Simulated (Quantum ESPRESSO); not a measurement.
Entries from a set of simulations; values are calculated unless marked as measured.

**BaTiO3 (Pm-3m): modes at Γ and the response to a field**

The structure is cubic, space group Pm-3m (No. 221). Conventional cell: a = 3.946 Å, b = 3.946 Å, c = 3.946 Å, α = 90.00°, β = 90.00°, γ = 90.00°. Ba has 12 O at 2.79 Å nearest. Ti has 6 O at 1.97 Å nearest. Nearest to O lie 2 Ti at 1.97 Å and 4 Ba at 2.79 Å. Farther neighbours and most contacts between anions are not listed.

| Property | Result |
| --- | --- |
| method | DFT LDA, scalar-relativistic, plane waves, JTH PAW pseudopotentials |
| program | Quantum ESPRESSO 7.5 |
| settings of one run | cutoff 60 Ry, 8×8×8 k-mesh, fixed occupations, response threshold 1.00e-18, field response on, q point (0, 0, 0) |
| notes | These are harmonic frequencies at zero temperature: anharmonic shifts and linewidths and thermal expansion are left out. Spin-orbit coupling is left out, which can matter for the heavy elements here. |
| space group after relaxation | Pm-3m |
| volume per atom | 12.3 Å³ |
| gap on the k-mesh | 1.76 eV |
| highest optical zone-centre mode (no LO-TO term) | 477.3 cm⁻¹ |
| lowest optical zone-centre mode | -163.7 cm⁻¹ |
| highest mode moved by the LO-TO term | 674.1 cm⁻¹ |
| mean high-frequency dielectric constant | 6.75 |
| largest Born charge in size (third of the trace) | 7.38 e |
| imaginary optical modes at the zone centre (no q mesh in this session) | yes |

At the LDA level the optical modes of BaTiO3 (Pm-3m) at the zone centre (no LO-TO term) run from 164i to 477 cm⁻¹, so the structure is a saddle point, with 3 modes beyond 10i cm⁻¹ there. The base run is for a cell under -0.41 GPa; after a relaxation such a stress comes from settings that changed since (cutoff, k mesh or smearing).

Wall times in the study that this comes from, which may hold more runs than are used here (LDA, BaTiO3, 5 atoms), on shared hosts:

| program | run | k-mesh | cutoff | hardware | runs | wall time |
| --- | --- | --- | --- | --- | --- | --- |
| Quantum ESPRESSO's pw.x | SCF | 4×4×4 | 60 Ry | 4 MPI ranks of Arm Neoverse V1 | 1 | 14 s |
| Quantum ESPRESSO's pw.x | cell relaxation | 6×6×6 | 72 Ry | 4 MPI ranks of Arm Neoverse V1 | 1 | 4.6 min |
| Quantum ESPRESSO's pw.x | SCF | 8×8×8 | 60 Ry | 4 MPI ranks of Arm Neoverse V1 | 5 | 30 to 66 s each |
| Quantum ESPRESSO's ph.x | phonons by linear response | 8×8×8 | 60 Ry | 4 MPI ranks of Arm Neoverse V1 | 1 | 17 min |
| Quantum ESPRESSO's dynmat.x | zone-centre modes, IR and Raman | 8×8×8 | 60 Ry | 1 thread of Arm Neoverse V1 | 2 | 0.46 s each |

Each time is that of one step. Some steps read the files of earlier runs, which need not all be listed here.

[Hosts, paths, dates, database ids (printed as entryN), source tags and the programs' standing remarks are cut or masked in the printed files.]
